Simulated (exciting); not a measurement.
**F K-edge absorption of TlF, all-electron BSE**

Wanted: the near-edge spectrum and the bound core excitons at the F K edge of TlF.

Main program and level: exciting sodium; X-ray absorption, core-level Bethe-Salpeter equation, exchange and statically screened direct term, Tamm-Dancoff, all-electron LAPW+lo LDA.

Report form: the programs' logs are mostly left out.

**1. The starting structure**

The structure is cubic, space group Fm-3m (No. 225). Conventional cell: a = 5.548 Å, b = 5.548 Å, c = 5.548 Å, α = 90.00°, β = 90.00°, γ = 90.00°. Nearest to Tl lie 6 F at 2.77 Å. Nearest to F lie 6 Tl at 2.77 Å. Farther neighbours and most contacts between anions are not listed.

Structure file:

```xyz
2
Lattice="0.0000 2.7741 2.7741 2.7741 0.0000 2.7741 2.7741 2.7741 0.0000" Properties=species:S:1:pos:R:3 pbc="T T T"
Tl    0.0000    0.0000    0.0000
F     2.7741    2.7741    2.7741
```

Differences between curves are given as r.m.s. difference over r.m.s. height.

**2. Ground state**

The species files are the program's own, with muffin-tin radii set in the input.

Contents of input.xml:

```
<input>
  <title>TlF</title>
  <structure speciespath="." autormt="false" epslat="1.0e-5">
    <crystal>
      <basevect>0.0000000000 5.2423310899 5.2423310899</basevect>
      <basevect>5.2423310899 0.0000000000 5.2423310899</basevect>
      <basevect>5.2423310899 5.2423310899 0.0000000000</basevect>
    </crystal>
    <species speciesfile="Tl.xml" rmt="2.300">
      <atom coord="0.0000000000 0.0000000000 0.0000000000"/>
    </species>
    <species speciesfile="F.xml" rmt="2.300">
      <atom coord="0.5000000000 0.5000000000 0.5000000000"/>
    </species>
  </structure>
  <groundstate do="fromscratch" xctype="LDA_PW" ngridk="4 4 4" rgkmax="7" gmaxvr="14" nempty="8" swidth="0.001" maxscl="100" epsengy="1e-5"/>
</input>
```

The run is started by

```
OMP_NUM_THREADS=1 mpirun -n 4 exciting
```

Run time: 24 s. Hardware: 4 MPI ranks of Intel Xeon at 2.70GHz, shared host.

The warnings file holds hints only, no warning.

The mesh shows a gap of 1.86 eV. Core levels (Dirac, from the valence top):

```csv
atom,level,energy (eV)
F,1s1/2,-648.5
```

**3. A richer basis for the empty states**

Each species file gets more local orbitals, built from u and its energy derivative at 0.15 Ha and u at 0.9 Ha.

input.xml is that of step 2.

Contents of SPECIES.xml, added lines:

```
<lo l="L">  <!-- L = 0, 1, 2, and 3 from Cs on -->
  <wf matchingOrder="0" trialEnergy="0.1500" searchE="false"/>
  <wf matchingOrder="1" trialEnergy="0.1500" searchE="false"/>
  <wf matchingOrder="0" trialEnergy="0.9000" searchE="false"/>
</lo>
```

The run is started by

```
OMP_NUM_THREADS=1 mpirun -n 4 exciting
```

Wall time 24 s (4 MPI ranks).

Against the first ground state the total energy moves by -6 meV an atom and the gap by -0.01 eV.

**4. Screening, kernels and BSE for F atom 2**

The absorber has 6 Tl at 2.77 Å (octahedral, site symmetry m-3m).

Edit input.xml of step 3 so:

```diff
@@ -15,3 +15,20 @@
   </structure>
-  <groundstate do="fromscratch" xctype="LDA_PW" ngridk="4 4 4" rgkmax="7" gmaxvr="14" nempty="8" swidth="0.001" maxscl="100" epsengy="1e-5"/>
+  <groundstate do="skip" xctype="LDA_PW" ngridk="4 4 4" rgkmax="7" gmaxvr="14" nempty="8" swidth="0.001" maxscl="100" epsengy="1e-5"/>
+  <xs xstype="BSE" ngridk="5 5 5" ngridq="5 5 5" vkloff="0.097 0.273 0.493" rgkmax="7" nempty="21" gqmax="3" lmaxapwwf="5" lmaxemat="2" broad="0.01654" tevout="true">
+    <energywindow intv="23.457 25.074" points="439"/>
+    <screening screentype="full" nempty="39"/>
+    <BSE xas="true" xasspecies="2" xasatom="1" xasedge="K" bsetype="singlet" nstlxas="1 17"/>
+    <qpointset>
+      <qpoint>0 0 0</qpoint>
+    </qpointset>
+    <plan>
+      <doonly task="xsgeneigvec"/>
+      <doonly task="writepmatxs"/>
+      <doonly task="scrgeneigvec"/>
+      <doonly task="scrwritepmat"/>
+      <doonly task="screen"/>
+      <doonly task="scrcoulint"/>
+      <doonly task="exccoulint"/>
+    </plan>
+  </xs>
 </input>
```

Contents of input.xml for the last start (plan only):

```
  <plan>
    <doonly task="bse"/>
  </plan>
```

The run is started by

```
OMP_NUM_THREADS=1 mpirun -n 4 exciting
OMP_NUM_THREADS=4 exciting
```

Wall time 16 min (4 MPI ranks).

Wall time by task: xsgeneigvec 6.6 s, writepmatxs 9 s, scrgeneigvec 3.7 s, scrwritepmat 5.2 s, screen 75 s, scrcoulint 5.8 min, exccoulint 7 min, bse 88 s.

The F K spectrum of F atom 2 (energy from the Kohn–Sham onset, core level to the lowest empty state found on the meshes used, 650.31 eV; the ground-state mesh sets it, and the shifted mesh has its lowest transition 0.13 eV above it; Im ε scaled to the maximum of the singlet run; cut below the end of the band set):

| E (eV) | Im ε |
| --- | --- |
| -3.5 | 0.02 |
| -3.0 | 0.03 |
| -2.5 | 0.03 |
| -2.0 | 0.05 |
| -1.5 | 0.07 |
| -1.0 | 0.11 |
| -0.5 | 0.21 |
| 0.0 | 0.49 |
| 0.5 | 0.93 |
| 1.0 | 0.88 |
| 1.5 | 0.53 |
| 2.0 | 0.39 |
| 2.5 | 0.40 |
| 3.0 | 0.36 |
| 3.5 | 0.32 |
| 4.0 | 0.29 |
| 4.5 | 0.25 |
| 5.0 | 0.16 |
| 5.5 | 0.10 |
| 6.0 | 0.07 |
| 6.5 | 0.06 |
| 7.0 | 0.05 |
| 7.5 | 0.04 |
| 8.0 | 0.05 |
| 8.5 | 0.06 |
| 9.0 | 0.08 |
| 9.5 | 0.11 |
| 10.0 | 0.13 |
| 10.5 | 0.17 |
| 11.0 | 0.24 |
| 11.5 | 0.34 |
| 12.0 | 0.36 |
| 12.5 | 0.40 |
| 13.0 | 0.45 |
| 13.5 | 0.45 |
| 14.0 | 0.41 |
| 14.5 | 0.37 |
| 15.0 | 0.32 |
| 15.5 | 0.24 |
| 16.0 | 0.19 |
| 16.5 | 0.19 |
| 17.0 | 0.19 |
| 17.5 | 0.17 |
| 18.0 | 0.16 |
| 18.5 | 0.14 |
| 19.0 | 0.13 |
| 19.5 | 0.14 |
| 20.0 | 0.15 |
| 20.5 | 0.17 |
| 21.0 | 0.22 |
| 21.5 | 0.25 |

Maxima (height): 0.7 eV (1.00), 2.4 eV (0.41), 13.2 eV (0.46) and 21.4 eV (0.25).

The Hamiltonian has 4250 rows. The lowest groups of eigenvalues and the brightest ones, on the scale above (the program counts from the shifted mesh's onset, 0.13 eV higher). Core spinors bring spin-forbidden partners, so dark means forbidden by spin or by symmetry, and the shifted mesh splits states that symmetry would keep together:

| energy (eV) | states within 10 meV | relative strength |
| --- | --- | --- |
| -0.378 | 2 | 0.011 |
| -0.231 | 2 | 0.049 |
| -0.145 | 2 | 0.081 |
| -0.071 | 2 | 0.024 |
| 0.083 | 2 | 0.30 |
| 0.129 | 2 | 0.18 |
| 0.240 | 2 | 0.64 |
| 0.422 | 2 | 0.57 |
| 0.477 | 2 | 0.56 |
| 0.550 | 2 | 0.89 |
| 0.616 | 2 | 0.83 |
| 0.644 | 2 | 1.00 |
| 0.732 | 2 | 0.55 |

**5. Independent particles**

Edit input.xml of step 4 so:

```diff
@@ -19,3 +19,3 @@
     <screening screentype="full" nempty="39"/>
-    <BSE xas="true" xasspecies="2" xasatom="1" xasedge="K" bsetype="singlet" nstlxas="1 17"/>
+    <BSE xas="true" xasspecies="2" xasatom="1" xasedge="K" bsetype="IP" nstlxas="1 17"/>
     <qpointset>
@@ -24,9 +24,3 @@
     <plan>
-      <doonly task="xsgeneigvec"/>
-      <doonly task="writepmatxs"/>
-      <doonly task="scrgeneigvec"/>
-      <doonly task="scrwritepmat"/>
-      <doonly task="screen"/>
-      <doonly task="scrcoulint"/>
-      <doonly task="exccoulint"/>
+      <doonly task="bse"/>
     </plan>
```

The run is started by

```
OMP_NUM_THREADS=4 exciting
```

The job ended after 3 s (4 threads).

Maxima (height): 2.1 eV (0.51), 5.1 eV (0.45) and 15.7 eV (0.51). The spectrum differs from the singlet run by 68 % r.m.s. Moving the earlier curve by +1.7 eV leaves 33 %. The highest maximum lies at 2.1 eV (0.51), against 0.7 eV (1.00).

**6. Exchange alone**

Edit input.xml of step 5 so:

```diff
@@ -19,3 +19,3 @@
     <screening screentype="full" nempty="39"/>
-    <BSE xas="true" xasspecies="2" xasatom="1" xasedge="K" bsetype="IP" nstlxas="1 17"/>
+    <BSE xas="true" xasspecies="2" xasatom="1" xasedge="K" bsetype="RPA" nstlxas="1 17"/>
     <qpointset>
```

The run is started by

```
OMP_NUM_THREADS=4 exciting
```

It took 88 s on 4 threads.

Maxima (height): 2.1 eV (0.50), 3.2 eV (0.41), 5.1 eV (0.45) and 15.7 eV (0.51). The spectrum differs from the independent-particle run by 2 % r.m.s. The highest maximum lies at 15.7 eV (0.51), against 2.1 eV (0.51).

**7. Broadening**

Changed against the first singlet run: half width (eV) from 0.45 to 0.11.

Edit input.xml of step 6 so:

```diff
@@ -16,6 +16,6 @@
   <groundstate do="skip" xctype="LDA_PW" ngridk="4 4 4" rgkmax="7" gmaxvr="14" nempty="8" swidth="0.001" maxscl="100" epsengy="1e-5"/>
-  <xs xstype="BSE" ngridk="5 5 5" ngridq="5 5 5" vkloff="0.097 0.273 0.493" rgkmax="7" nempty="21" gqmax="3" lmaxapwwf="5" lmaxemat="2" broad="0.01654" tevout="true">
-    <energywindow intv="23.457 25.074" points="439"/>
+  <xs xstype="BSE" ngridk="5 5 5" ngridq="5 5 5" vkloff="0.097 0.273 0.493" rgkmax="7" nempty="21" gqmax="3" lmaxapwwf="5" lmaxemat="2" broad="0.00404" tevout="true">
+    <energywindow intv="23.457 25.074" points="1199"/>
     <screening screentype="full" nempty="39"/>
-    <BSE xas="true" xasspecies="2" xasatom="1" xasedge="K" bsetype="RPA" nstlxas="1 17"/>
+    <BSE xas="true" xasspecies="2" xasatom="1" xasedge="K" bsetype="singlet" nstlxas="1 17"/>
     <qpointset>
```

The run is started by

```
OMP_NUM_THREADS=4 exciting
```

Run time: 1.7 min. Hardware: 4 threads.

The spectrum differs from the singlet run by 37 % r.m.s. The highest maximum lies at 0.7 eV (1.96), against 0.7 eV (1.00). Only the width of each line changes; the area stays. A table step wider than the lines misses their tops.

```
E (eV)  first run  this run
  -3.0       0.03      0.01
  -2.0       0.05      0.01
  -1.0       0.11      0.03
   0.0       0.49      0.35
   1.0       0.88      1.22
   2.0       0.39      0.29
   3.0       0.36      0.35
   4.0       0.29      0.28
   5.0       0.16      0.12
   6.0       0.07      0.04
   7.0       0.05      0.02
   8.0       0.05      0.02
   9.0       0.08      0.05
  10.0       0.13      0.11
  11.0       0.24      0.19
  12.0       0.36      0.34
  13.0       0.45      0.56
  14.0       0.41      0.44
  15.0       0.32      0.37
  16.0       0.19      0.15
  17.0       0.19      0.21
  18.0       0.16      0.14
  19.0       0.13      0.10
  20.0       0.15      0.12
  21.0       0.22      0.25
```

**8. From independent particles to the full kernel**

```csv
level,curve passes 0.15 (eV),highest maximum (eV),its height
IP,0.9,2.1,0.51
RPA,0.9,15.7,0.51
singlet,-0.7,0.7,1.00
```

```csv
E (eV),IP,RPA,singlet
-3.0,0.01,0.01,0.03
-2.0,0.02,0.02,0.05
-1.0,0.03,0.02,0.11
0.0,0.06,0.05,0.49
1.0,0.17,0.17,0.88
2.0,0.49,0.48,0.39
3.0,0.41,0.41,0.36
4.0,0.41,0.40,0.29
5.0,0.45,0.45,0.16
6.0,0.22,0.23,0.07
7.0,0.09,0.09,0.05
8.0,0.05,0.05,0.05
9.0,0.05,0.05,0.08
10.0,0.07,0.07,0.13
11.0,0.09,0.09,0.24
12.0,0.16,0.16,0.36
13.0,0.22,0.22,0.45
14.0,0.35,0.34,0.41
15.0,0.44,0.44,0.32
16.0,0.46,0.46,0.19
17.0,0.28,0.29,0.19
18.0,0.26,0.27,0.16
19.0,0.23,0.23,0.13
20.0,0.21,0.21,0.15
21.0,0.19,0.19,0.22
```

**9. Outcome**

| Item | Value |
| --- | --- |
| absorber and edge | F K, atom 2 |
| surroundings | 6 Tl at 2.77 Å (octahedral, site symmetry m-3m) |
| first bright state | -0.14 eV from the Kohn–Sham onset, on this mesh |
| highest maximum | 0.7 eV |
| cost of the BSE run | 16 min on 4 MPI ranks of Intel Xeon at 2.70GHz, shared host; the last task ran on as many threads |

In words: Is a core exciton bound? Undecided on this mesh: the first bright state (over 5 % of the brightest) lies at -0.14 eV from the Kohn–Sham onset and at -0.27 eV from the lowest bare transition of its own mesh; weaker or dark states reach down to -0.38 eV. Changing the half width (eV) from 0.45 to 0.11 alters the spectrum by 37 % r.m.s. Exchange alone changes the independent-particle spectrum by 1.6 % r.m.s. A mesh of 125 points doesn't converge binding energies. The kernel cutoff is low for a compact core orbital, so the effect of exchange is a lower bound. The zero comes from the unshifted 4×4×4 ground-state mesh; it is exact only where the band minimum lies on that mesh. The Kohn–Sham onset, 650 eV, is no photon energy: the scale needs a rigid shift. No quasiparticle correction widens the gap or stretches the bands. Vibrations and energy-dependent lifetimes are left out. The structure is a Materials Project entry, computed there, and may be a hypothetical form.

[Logs are printed without paths, hosts, clocks, repeated set-up lines and the standing remarks that a program may print on its own settings, such as how far it seeks lower states.]

[Hosts, paths, dates, database ids (printed as entryN), source tags and the programs' standing remarks are cut or masked in the printed files.]
